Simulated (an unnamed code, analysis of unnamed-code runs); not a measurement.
# MgSc2S4 (Fd-3m), nudged elastic band: V_S hop (3.5 Å) (q = +2), part 2 of 2

Wanted: path and barrier of a jump of S in MgSc2S4 (Fd-3m) at charge +2. The case: V_S hop (3.5 Å), in a cell of 112 host atoms with 1 S taken out.

unnamed code; plane-wave PAW DFT, PBEsol; nudged elastic band between two relaxed defect structures at fixed charge in a uniform background.

So far: Starting point; Relaxation of the start point, charge +2; Relaxation of the end point, charge +2.

## (4) Nudged elastic band, charge +2

3 movable images are laid between the ends on a pair-potential path, which keeps atoms from colliding in the first guess. Each image feels the true force across the path and a spring force along it. The highest image is set to climb to the top of the path.

This step: plane-wave PAW DFT, PBEsol; nudged elastic band between two relaxed defect structures at fixed charge in a uniform background.

qp2_c112k1s.neb/input.yaml reads:

```yaml
crystal:
  lattice:
    - [0.0, 10.5807131, 10.5807131]
    - [10.5807131, 0.0, 10.5807131]
    - [10.5807131, 10.5807131, 0.0]
  atoms:
    - { symbol: Mg, position: [-0.00031298, -4.279e-05, 0.00055695] }
    - { symbol: Mg, position: [0.12054947, 0.12081691, 0.13466569] }
    - { symbol: Sc, position: [0.31228982, 0.31255301, 0.31312359] }
    - { symbol: Sc, position: [0.31198973, 0.31224138, 0.06361684] }
    - { symbol: Sc, position: [0.31227826, 0.06214507, 0.31317549] }
    - { symbol: Sc, position: [0.0618908, 0.31252798, 0.31318462] }
    - { symbol: S, position: [0.42524908, 0.19209488, 0.19071516] }
    - { symbol: S, position: [0.43286866, 0.43313474, 0.43742156] }
    - { symbol: S, position: [0.19950552, 0.431937, 0.43606958] }
    - { symbol: S, position: [0.19152175, 0.19176594, 0.42511291] }
    - { symbol: S, position: [0.19181341, 0.19206891, 0.19084668] }
    - { symbol: S, position: [0.43167477, 0.19976581, 0.4360776] }
    - { symbol: S, position: [0.43309506, 0.43334846, 0.19931605] }
    - { symbol: S, position: [0.19183744, 0.42550525, 0.19071424] }
    - { symbol: Mg, position: [0.00038509, 0.00063454, 0.4975028] }
    - { symbol: Mg, position: [0.12505168, 0.12529523, 0.62463491] }
    - { symbol: Sc, position: [0.29575996, 0.29600459, 0.83016468] }
    - { symbol: Sc, position: [0.31242421, 0.31269722, 0.56456258] }
    - { symbol: Sc, position: [0.31300344, 0.05879202, 0.81237943] }
    - { symbol: Sc, position: [0.05853537, 0.31326334, 0.81239007] }
    - { symbol: S, position: [0.42265837, 0.19283652, 0.69752795] }
    - { symbol: S, position: [0.43405763, 0.4342923, 0.92675836] }
    - { symbol: S, position: [0.20443404, 0.43426865, 0.92707415] }
    - { symbol: S, position: [0.18240956, 0.18266073, 0.93362953] }
    - { symbol: S, position: [0.19122945, 0.19149027, 0.69264578] }
    - { symbol: S, position: [0.43402033, 0.20467712, 0.92708713] }
    - { symbol: S, position: [0.19257168, 0.42291869, 0.69752773] }
    - { symbol: Mg, position: [0.00178711, 0.49953337, -0.00069952] }
    - { symbol: Mg, position: [0.12039097, 0.62408008, 0.13503177] }
    - { symbol: Sc, position: [0.31210046, 0.81244821, 0.31632658] }
    - { symbol: Sc, position: [0.31717573, 0.80967315, 0.06372027] }
    - { symbol: Sc, position: [0.31222581, 0.55925563, 0.31621506] }
    - { symbol: Sc, position: [0.06357601, 0.81242311, 0.31178751] }
    - { symbol: S, position: [0.43257798, 0.68407582, 0.19955029] }
    - { symbol: S, position: [0.43153056, 0.93268744, 0.43624805] }
    - { symbol: S, position: [0.1994368, 0.9326989, 0.43617823] }
    - { symbol: S, position: [0.19155043, 0.69109053, 0.42632013] }
    - { symbol: S, position: [0.19555356, 0.69045511, 0.19170709] }
    - { symbol: S, position: [0.43269339, 0.69675187, 0.43769202] }
    - { symbol: S, position: [0.43313405, 0.9342725, 0.19950078] }
    - { symbol: S, position: [0.1954837, 0.92259494, 0.19173136] }
    - { symbol: Mg, position: [0.00043476, 0.50167396, 0.49746391] }
    - { symbol: Mg, position: [0.12679881, 0.62391444, 0.62563707] }
    - { symbol: Sc, position: [0.31271497, 0.81617968, 0.81254495] }
    - { symbol: Sc, position: [0.3123121, 0.81055507, 0.56471203] }
    - { symbol: Sc, position: [0.29535943, 0.57845337, 0.83064443] }
    - { symbol: Sc, position: [0.05845914, 0.8159981, 0.81255792] }
    - { symbol: S, position: [0.42243969, 0.68724593, 0.69777749] }
    - { symbol: S, position: [0.43542698, 0.93251972, 0.93244314] }
    - { symbol: S, position: [0.20048398, 0.93141466, 0.93722239] }
    - { symbol: S, position: [0.18208524, 0.70163588, 0.93401966] }
    - { symbol: S, position: [0.19259761, 0.68710473, 0.69767428] }
    - { symbol: S, position: [0.43534934, 0.69975102, 0.93249489] }
    - { symbol: S, position: [0.43284763, 0.93501564, 0.6972313] }
    - { symbol: S, position: [0.19105088, 0.92495486, 0.69271328] }
    - { symbol: Mg, position: [0.49929579, 0.00201752, -0.00071144] }
    - { symbol: Mg, position: [0.62383257, 0.12063881, 0.13504639] }
    - { symbol: Sc, position: [0.81219876, 0.31233902, 0.31635029] }
    - { symbol: Sc, position: [0.80939204, 0.31747261, 0.06374333] }
    - { symbol: Sc, position: [0.81216626, 0.06383409, 0.31178416] }
    - { symbol: Sc, position: [0.55899807, 0.31246765, 0.31622609] }
    - { symbol: S, position: [0.92232884, 0.19575461, 0.19173743] }
    - { symbol: S, position: [0.93243966, 0.43177544, 0.4362612] }
    - { symbol: S, position: [0.69650544, 0.43294578, 0.43770642] }
    - { symbol: S, position: [0.69083813, 0.19179471, 0.42632597] }
    - { symbol: S, position: [0.69019401, 0.19582994, 0.19170343] }
    - { symbol: S, position: [0.93244132, 0.19968666, 0.43619585] }
    - { symbol: S, position: [0.93402081, 0.43338283, 0.19951224] }
    - { symbol: S, position: [0.68379312, 0.43285421, 0.19959773] }
    - { symbol: Mg, position: [0.50141937, 0.00068446, 0.49746692] }
    - { symbol: Mg, position: [0.62365593, 0.12707125, 0.6256414] }
    - { symbol: Sc, position: [0.81592272, 0.31297092, 0.81255971] }
    - { symbol: Sc, position: [0.81030346, 0.31256133, 0.56473791] }
    - { symbol: Sc, position: [0.81576071, 0.05870164, 0.81256429] }
    - { symbol: Sc, position: [0.57820603, 0.29558665, 0.83067379] }
    - { symbol: S, position: [0.92470925, 0.19129761, 0.69273076] }
    - { symbol: S, position: [0.93226609, 0.43569403, 0.9324478] }
    - { symbol: S, position: [0.69948652, 0.43561739, 0.93249893] }
    - { symbol: S, position: [0.70141195, 0.18231772, 0.93402978] }
    - { symbol: S, position: [0.68685805, 0.19283547, 0.69769651] }
    - { symbol: S, position: [0.93114576, 0.20075804, 0.93724785] }
    - { symbol: S, position: [0.93476463, 0.43310558, 0.69722984] }
    - { symbol: S, position: [0.6869963, 0.42268455, 0.69779827] }
    - { symbol: Mg, position: [0.49930297, 0.49956613, -0.0009101] }
    - { symbol: Mg, position: [0.63093392, 0.63123011, 0.10664855] }
    - { symbol: Sc, position: [0.81209808, 0.81236123, 0.3118347] }
    - { symbol: Sc, position: [0.80926696, 0.8095035, 0.06380706] }
    - { symbol: Sc, position: [0.81220203, 0.55920294, 0.31646925] }
    - { symbol: Sc, position: [0.55895453, 0.81244899, 0.31645424] }
    - { symbol: S, position: [0.92223394, 0.69030144, 0.19175601] }
    - { symbol: S, position: [0.93435899, 0.93461501, 0.43100424] }
    - { symbol: S, position: [0.69988427, 0.93464614, 0.43101904] }
    - { symbol: S, position: [0.69080657, 0.69106917, 0.42650511] }
    - { symbol: S, position: [0.68352294, 0.68376159, 0.19998058] }
    - { symbol: S, position: [0.93438812, 0.70014474, 0.43101477] }
    - { symbol: S, position: [0.93341078, 0.9336665, 0.19936764] }
    - { symbol: S, position: [0.69004665, 0.92248426, 0.19174535] }
    - { symbol: Mg, position: [0.54656468, 0.54678152, 0.36038207] }
    - { symbol: Mg, position: [0.62347675, 0.62371923, 0.62587158] }
    - { symbol: Sc, position: [0.81418137, 0.81443508, 0.80760173] }
    - { symbol: Sc, position: [0.81344054, 0.81369774, 0.55930307] }
    - { symbol: Sc, position: [0.81424091, 0.56385901, 0.80753618] }
    - { symbol: Sc, position: [0.56360867, 0.81449264, 0.80753299] }
    - { symbol: S, position: [0.92722981, 0.69251189, 0.68780616] }
    - { symbol: S, position: [0.9309087, 0.93114073, 0.93725462] }
    - { symbol: S, position: [0.6994694, 0.93243638, 0.9325373] }
    - { symbol: S, position: [0.69474242, 0.69500227, 0.91520176] }
    - { symbol: S, position: [0.69228847, 0.69253857, 0.68787129] }
    - { symbol: S, position: [0.93218516, 0.69971401, 0.93253568] }
    - { symbol: S, position: [0.93473245, 0.93497837, 0.69730427] }
    - { symbol: S, position: [0.69225329, 0.92748252, 0.68781326] }
total_charge: 2
basis:
  ecutwfc: 420
  xc_grid: 2
hamiltonian:
  xc: pbesol
kpoints:
  mp_grid: { grid: [1, 1, 1], shift: [0.25, 0.25, 0.25] }
scf:
  occupations: { method: fixed }
  max_iter: 100
output:
  forces: true
neb:
  images: 3
  f_tol: 0.04
  climbing: true
  initial_path: idpp
  max_iterations: 45
  order_check: false
  final_atoms:
    - { symbol: Mg, position: [-0.00295399, 0.00077648, 0.00160566] }
    - { symbol: Mg, position: [0.125209, 0.12726663, 0.12377805] }
[... 1 atom line left out ...]
    - { symbol: Sc, position: [0.33037242, 0.29578379, 0.07808912] }
[... 12 atom lines left out ...]
    - { symbol: Sc, position: [0.33000213, 0.29609075, 0.79585463] }
[... 3 atom lines left out ...]
    - { symbol: S, position: [0.43336496, 0.18274715, 0.68253259] }
    - { symbol: S, position: [0.42653462, 0.43438032, 0.93411434] }
    - { symbol: S, position: [0.42679832, 0.43432791, 0.70455179] }
[... 2 atom lines left out ...]
    - { symbol: S, position: [0.42684256, 0.20473244, 0.93409087] }
    - { symbol: S, position: [0.19725991, 0.42294744, 0.6926819] }
    - { symbol: Mg, position: [-0.14019686, 0.54695888, 0.04674567] }
[... 14 atom lines left out ...]
    - { symbol: Mg, position: [0.12520477, 0.62396032, 0.62706115] }
[... 2 atom lines left out ...]
    - { symbol: Sc, position: [0.3304324, 0.57839042, 0.79547309] }
[... 5 atom lines left out ...]
    - { symbol: S, position: [0.1973863, 0.68720619, 0.69268291] }
[... 22 atom lines left out ...]
    - { symbol: Sc, position: [0.56350172, 0.3122661, 0.81202542] }
[... 35 atom lines left out ...]
    - { symbol: S, position: [0.69134217, 0.9226893, 0.69563642] }
```

Command:

```bash
dft run input.yaml --threads 32 --pin off --max-ram 84787MiB --backend cuda --events-out ev --progress --plain --runs-dir out --max-vram 78GiB
```

Elapsed: 35 s, on 1 × NVIDIA GB200 with 32 threads of Arm Neoverse V2, shared host; peak memory 3.6 GiB.

The path, image by image:

```
image  path (Å)  energy (eV)       S23: x, y, z (Å)
    0     0.000       0.0000  14.404, 11.972, 6.758
    1     1.651       0.7486  14.178, 11.972, 6.986
    2     3.302       1.5239  13.232, 12.304, 7.940
    3     4.955       0.7472  12.277, 11.970, 8.887
    4     6.608      -0.0001  12.050, 11.970, 9.111
```

Read from the output:

```
free energy      : -154118.2430 eV
barrier forward  : 1.524 eV
barrier backward : 1.524 eV
end less start   : -1.40e-4 eV
hop length       : 3.329 Å
```

Track of the atom that was set to move:

```csv
image,x (Å),y (Å),z (Å),nearest neighbour,distance (Å)
0,14.4,11.97,6.758,Mg,2.477
1,14.18,11.97,6.986,Sc,2.441
2,13.23,12.3,7.94,Sc,2.376
3,12.28,11.97,8.887,Sc,2.442
4,12.05,11.97,9.111,Mg,2.478
```

The band met its tolerance of 0.04 eV/Å after 13 iterations, with image 2 on top (the start counts as 0). S23, which moves farthest between the ends, has 1 Mg at 2.48 Å and 3 Sc at 2.54 to 2.59 Å nearest at the start and 2 Sc at 2.38 Å at the top. In at least one step between neighbouring images a covalent bond changes partner or an atom goes far. The images sample such a step coarsely, so the top may lie higher.

## (5) Summary of results

```
barrier forward                         : 1.52 eV (in doubt, see below)
barrier backward                        : 1.52 eV
end less start                          : 0.00 eV
hop length                              : 3.33 Å
band iterations, as the log counts them : 13
```

The top of the band lies 1.52 eV above the start and 1.52 eV above the end, which are alike in energy and neighbours. In at least one step between neighbouring images a covalent bond changes partner or an atom goes far. The images sample such a step coarsely, so the top may lie higher. The order of the top as a saddle was not checked for all atoms, so a bent path could be lower. No image-charge correction is applied; it largely cancels along a path if the charge stays localised alike. Keep in mind: one k-point off the zone centre stands for the whole zone.

[Logs are printed without paths, hosts, clocks, repeated set-up lines and the standing remarks that a program may print on its own settings, such as how far it seeks lower states.]

[Hosts, paths, dates, database ids (printed as entryN), source tags and the programs' standing remarks are cut or masked in the printed files.]
